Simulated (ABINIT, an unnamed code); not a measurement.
# Converging GW for CaCd2P2 (P-3m1) in ABINIT, part 2 of 2

What does each rung of G0W0 on CaCd2P2 (P-3m1) buy?

ABINIT 10.8.3; LDA and many-body steps on it, plane waves. Known limits of the many-body steps: not at the basis limit; mesh may overstate the screening; no spin-orbit coupling; coarse k mesh.

So far. Step 3 (Screening, 3×3×2 mesh, 71 bands, screening to 76.2 eV): Local fields lower ε∞ by 7 %. On a Γ-centred mesh this coarse the value itself is usually too large, while a short band sum pulls it down. Step 4 (71 bands, 76.2 eV): The gap on the mesh goes from 0.68 eV to 1.45 eV, a correction of +0.76 eV.

**6. 165 bands, 141.5 eV**

This step: G0W0 on LDA, plane waves, norm-conserving pseudopotentials.

run.abi reads:

```
acell 3*1.0 Angstrom
rprim 
  4.277000000008 -0.000000000002 0.000000000000
  -2.138500000002 3.703990651994 0.000000000000
  0.000000000000 0.000000000000 7.031000000000
ntypat 3
znucl 20 48 15
natom 5
typat 1 2 2 3 3
xred 
  0.000000000000 0.000000000000 0.000000000000
  0.333333333333 0.666666666667 0.636900000000
  0.666666666667 0.333333333333 0.363100000000
  0.333333333333 0.666666666667 0.240500000000
  0.666666666667 0.333333333333 0.759500000000
pp_dirpath "pseudos"
pseudos "Ca.upf, Cd.upf, P.upf"
ecut 47
ngkpt 3 3 2
nshiftk 1
shiftk 0 0 0
kptopt 1
chksymbreak 0
istwfk *1
occopt 1
irdwfk 1
optdriver 4
nband 165
gwcalctyp 0
ecutsigx 47
symsigma 1
nkptgw 1
kptgw 
  0.0000000000 0.0000000000 0.0000000000
bdgw 
  29 32
ecuteps 5.2
irdscr 1
ppmodel 1
indata_prefix "in"
outdata_prefix "out"
tmpdata_prefix "tmp"
```

Command:

```console
$ OMP_NUM_THREADS=1 mpirun -n 8 abinit run.abi > log
```

Numbers of over 12 decimals in the logs are rounded to 6 here.

What it wrote:

```text
.Version 10.8.3 of ABINIT. v10.8.2 released Aug 2026.

 Symmetries : space group P-3 m 1 (#164); Bravais hP (primitive hexag.)
[... echo of the input left out ...]
== DATASET  1 ==================================================================
-   mpi_nproc: 8, omp_nthreads: 1 (-1 if OMP is not activated)

--- !DatasetInfo
iteration_state: {dtset: 1, }
dimensions: {natom: 5, nkpt: 6, mband: 165, nsppol: 1, nspinor: 1, nspden: 1, mpw: 11634, }
cutoff_energies: {ecut:  47.0, pawecutdg:  -1.0, }
electrons: {nelect:   6.00000000E+01, charge:   0.00000000E+00, occopt:   1.00000000E+00, tsmear:   1.00000000E-02, }

 SIGMA: Calculation of the GW corrections

 Based on a program developped by R.W. Godby, V. Olevano, G. Onida, and L. Reining.
 Incorporated in ABINIT by V. Olevano, G.-M. Rignanese, and M. Torrent.
.Using double precision arithmetic ; gwpc =  8

[... cell and pseudopotentials left out ...]
--------------------------------------------------------------------------------

 ==== K-mesh for the wavefunctions ====
 Number of points in the irreducible wedge :     6
[... list of points left out ...]
 Together with 12 symmetry operations and time-reversal symmetry
 yields    18 points in the full Brillouin Zone.

 ==== Q-mesh for screening function ====
 Number of points in the irreducible wedge :     6
[... list of points left out ...]
 Together with 12 symmetry operations and time-reversal symmetry
 yields    18 points in the full Brillouin Zone.

 vcoul_init : cutoff-mode = AUXILIARY_FUNCTION
 q-points for optical limit:   1
     1)      0.000010    0.000020    0.000030
 setmesh: FFT mesh size selected  =    45x   45x   81
          total number of points  =       164025

 Number of electrons calculated from density =   60.0000; Expected =   60.0000
[...]
number of k-points in IBZ                           6
 number of q-points in IBZ                           6
 number of symmetry operations                      12
 number of k-points in BZ                           18
 number of q-points in BZ                           18
 number of frequencies for dSigma/dE                 9
 frequency step for dSigma/dE [eV]                0.25
 number of omega for Sigma on real axis              0
 max omega for Sigma on real axis  [eV]           0.00
 zcut for avoiding poles [eV]                     0.10

 EPSILON^-1 parameters (SCR file):
 dimension of the eps^-1 matrix on file            391
 dimension of the eps^-1 matrix used               391
 number of plane-waves for wavefunctions         11585
 number of bands                                   165
 number of q-points in IBZ                           6
 number of frequencies                               2
 number of real frequencies                          1
 number of imag frequencies                          1

 matrix elements of self-energy operator (all in [eV])

 Perturbative Calculation

--- !SelfEnergy_ee
iteration_state: {dtset: 1, }
kpoint     : [   0.000,    0.000,    0.000, ]
spin       : 1
KS_gap     :    0.685
QP_gap     :    1.385
Delta_QP_KS:    0.701
data: !SigmaeeData |
     Band     E0 <VxcDFT>   SigX SigC(E0)      Z dSigC/dE  Sig(E)    E-E0       E
       29   6.895 -13.235 -15.046   1.439   0.779  -0.283 -13.525  -0.289   6.606
       30   6.895 -13.235 -15.046   1.439   0.779  -0.283 -13.525  -0.289   6.606
       31   7.580 -11.052  -6.623  -3.910   0.794  -0.260 -10.641   0.411   7.991
       32   7.875 -12.604  -8.191  -3.658   0.794  -0.260 -12.004   0.600   8.476

== END DATASET(S) ==============================================================
================================================================================

 -outvars: echo values of variables after computation  --------
           etotal      0.0000000000E+00
            nband         165
             nkpt           6
          spgroup         164
 [... the other variables as echoed above ...]

 Calculation completed.
```

This step gave:

| Property | Result |
| --- | --- |
| G0W0 gap on the points computed | 1.385 eV |
| starting gap on the mesh | 0.6846 eV |
| k of the valence top | 0, 0, 0 |
| k of the conduction bottom | 0, 0, 0 |
| Z at the valence top | 0.779 |
| Z at the conduction bottom | 0.794 |
| least direct G0W0 gap on the computed points | 1.385 eV |

Against G0W0 in ABINIT (3×3×2 mesh, 71 bands, screening to 76.2 eV, Godby-Needs plasmon pole), the gap moves by −0.063 eV.

**7. Screening, 3×3×2 mesh, 362 bands, screening to 217.7 eV**

This step: RPA screening on LDA, plane waves, norm-conserving pseudopotentials.

run.abi, as its differences from that of step 6:

```diff
@@ -26,15 +26,8 @@
 irdwfk 1
-optdriver 4
-nband 165
-gwcalctyp 0
-ecutsigx 47
-symsigma 1
-nkptgw 1
-kptgw 
-  0.0000000000 0.0000000000 0.0000000000
-bdgw 
-  29 32
-ecuteps 5.2
-irdscr 1
-ppmodel 1
+optdriver 3
+nband 362
+ecuteps 8
+inclvkb 2
+awtr 1
+symchi 1
 indata_prefix "in"
```

What it wrote:

```text
.Version 10.8.3 of ABINIT. v10.8.2 released Aug 2026.

 Symmetries : space group P-3 m 1 (#164); Bravais hP (primitive hexag.)
[... echo of the input left out ...]
== DATASET  1 ==================================================================
-   mpi_nproc: 8, omp_nthreads: 1 (-1 if OMP is not activated)

--- !DatasetInfo
iteration_state: {dtset: 1, }
dimensions: {natom: 5, nkpt: 6, mband: 362, nsppol: 1, nspinor: 1, nspden: 1, mpw: 11634, }
cutoff_energies: {ecut:  47.0, pawecutdg:  -1.0, }
[...]
--------------------------------------------------------------------------------
[... chi0 elements left out ...]
 For q-point:  0.000010 0.000020 0.000030
  dielectric constant =  50.4645
  dielectric constant without local fields =  54.3602

  Average fulfillment of the sum rule on Im[epsilon] for q-point    1 :     78.12  [%]
[... wings left out ...]
  q-point number  2        q = ( 0.333333, 0.000000, 0.000000) [r.l.u.]
--------------------------------------------------------------------------------
[... chi0 elements left out ...]
  Average fulfillment of the sum rule on Im[epsilon] for q-point    2 :     80.79  [%]

 [... 4 further q-points ...]
```

Numbers from this step:

```yaml
eps_infinity_with_local_fields_on_this_mesh_along_the_program_s_q_direction: 50.46
the_same_without_local_fields: 54.36
plasma_frequency: 27.25 eV
plane_waves_in_the_screening_matrix: 785
```

**8. 362 bands, 217.7 eV**

This step: G0W0 on LDA, plane waves, norm-conserving pseudopotentials.

run.abi, as its differences from that of step 7:

```diff
@@ -26,8 +26,15 @@
 irdwfk 1
-optdriver 3
+optdriver 4
 nband 362
+gwcalctyp 0
+ecutsigx 47
+symsigma 1
+nkptgw 1
+kptgw 
+  0.0000000000 0.0000000000 0.0000000000
+bdgw 
+  29 32
 ecuteps 8
-inclvkb 2
-awtr 1
-symchi 1
+irdscr 1
+ppmodel 1
 indata_prefix "in"
```

What it wrote:

```text
.Version 10.8.3 of ABINIT. v10.8.2 released Aug 2026.

 Symmetries : space group P-3 m 1 (#164); Bravais hP (primitive hexag.)
[... echo of the input left out ...]
== DATASET  1 ==================================================================
-   mpi_nproc: 8, omp_nthreads: 1 (-1 if OMP is not activated)

--- !DatasetInfo
iteration_state: {dtset: 1, }
dimensions: {natom: 5, nkpt: 6, mband: 362, nsppol: 1, nspinor: 1, nspden: 1, mpw: 11634, }
cutoff_energies: {ecut:  47.0, pawecutdg:  -1.0, }
[...]
30   6.895 -13.235 -15.046   1.098   0.779  -0.284 -13.790  -0.555   6.341
       31   7.580 -11.052  -6.623  -4.204   0.793  -0.261 -10.874   0.178   7.758
       32   7.875 -12.604  -8.191  -3.963   0.792  -0.262 -12.247   0.357   8.233

== END DATASET(S) ==============================================================
================================================================================

 -outvars: echo values of variables after computation  --------
           etotal      0.0000000000E+00
            nband         362
             nkpt           6
          spgroup         164
 [... the other variables as echoed above ...]

 Calculation completed.
```

This step gave:

| Property | Result |
| --- | --- |
| G0W0 gap on the points computed | 1.417 eV |
| starting gap on the mesh | 0.6846 eV |
| k of the valence top | 0, 0, 0 |
| k of the conduction bottom | 0, 0, 0 |
| least direct G0W0 gap on the computed points | 1.417 eV |

Against G0W0 in ABINIT (3×3×2 mesh, 165 bands, screening to 141.5 eV, Godby-Needs plasmon pole), the gap moves by +0.032 eV.

**9. Side by side**

```tsv
run	mesh	bands	screening cutoff (eV)	DFT gap (eV)	gap on the mesh (eV)	direct (eV)	ε∞ used
71 bands, 76.2 eV	3×3×2	71	76.2	0.685	1.448	1.448	50.19
165 bands, 141.5 eV	3×3×2	165	141.5	0.685	1.385	1.385	50.43
362 bands, 217.7 eV	3×3×2	362	217.7	0.685	1.417	1.417	50.46
```

**10. Outcome**

```yaml
71_bands_76p2_ev: 1.448 eV
165_bands_141p5_ev: 1.385 eV
362_bands_217p7_ev: 1.417 eV
known_limits: not at the basis limit; mesh may overstate the screening; no spin-orbit coupling; coarse k mesh
```

In words: From the first rung to the last the gap moves by −0.03 eV. The gap turns back along the series, so no limit is drawn from it. In the G0W0 runs levels were corrected at 1 k point alone, so a gap called «on the mesh» is the least over those, and an edge elsewhere would be missed. The 3×3×2 mesh is coarse for this cell, which bears on the long-range parts of exchange and screening. The RPA ε∞ on this mesh reaches over 25; with a narrow direct gap a coarse mesh can overstate it, and the correction is then too small. The many-body steps are scalar-relativistic: spin-orbit coupling is not in them.

[Paths, hosts, dates, memory and timing lines, banners, echoed tables and standing remarks are left out of the program output.]

[Logs are printed without paths, hosts, clocks, repeated set-up lines and the standing remarks that a program may print on its own settings, such as how far it seeks lower states.]

[Runs of the session that timed out or met a known fault of the program may be left out.]

[Hosts, paths, dates, database ids (printed as entryN), source tags and the programs' standing remarks are cut or masked in the printed files.]

[G0W0 gaps are taken among the corrected bands and points alone; a level outside them can change the order at an edge.]

[Where the unnamed code stands beside ABINIT at settings called matched, ABINIT's density can come from a denser mesh and the files from another edition; pairs whose starting gaps differed by over 0.03 eV were left out, so agreement reads better than it is.]
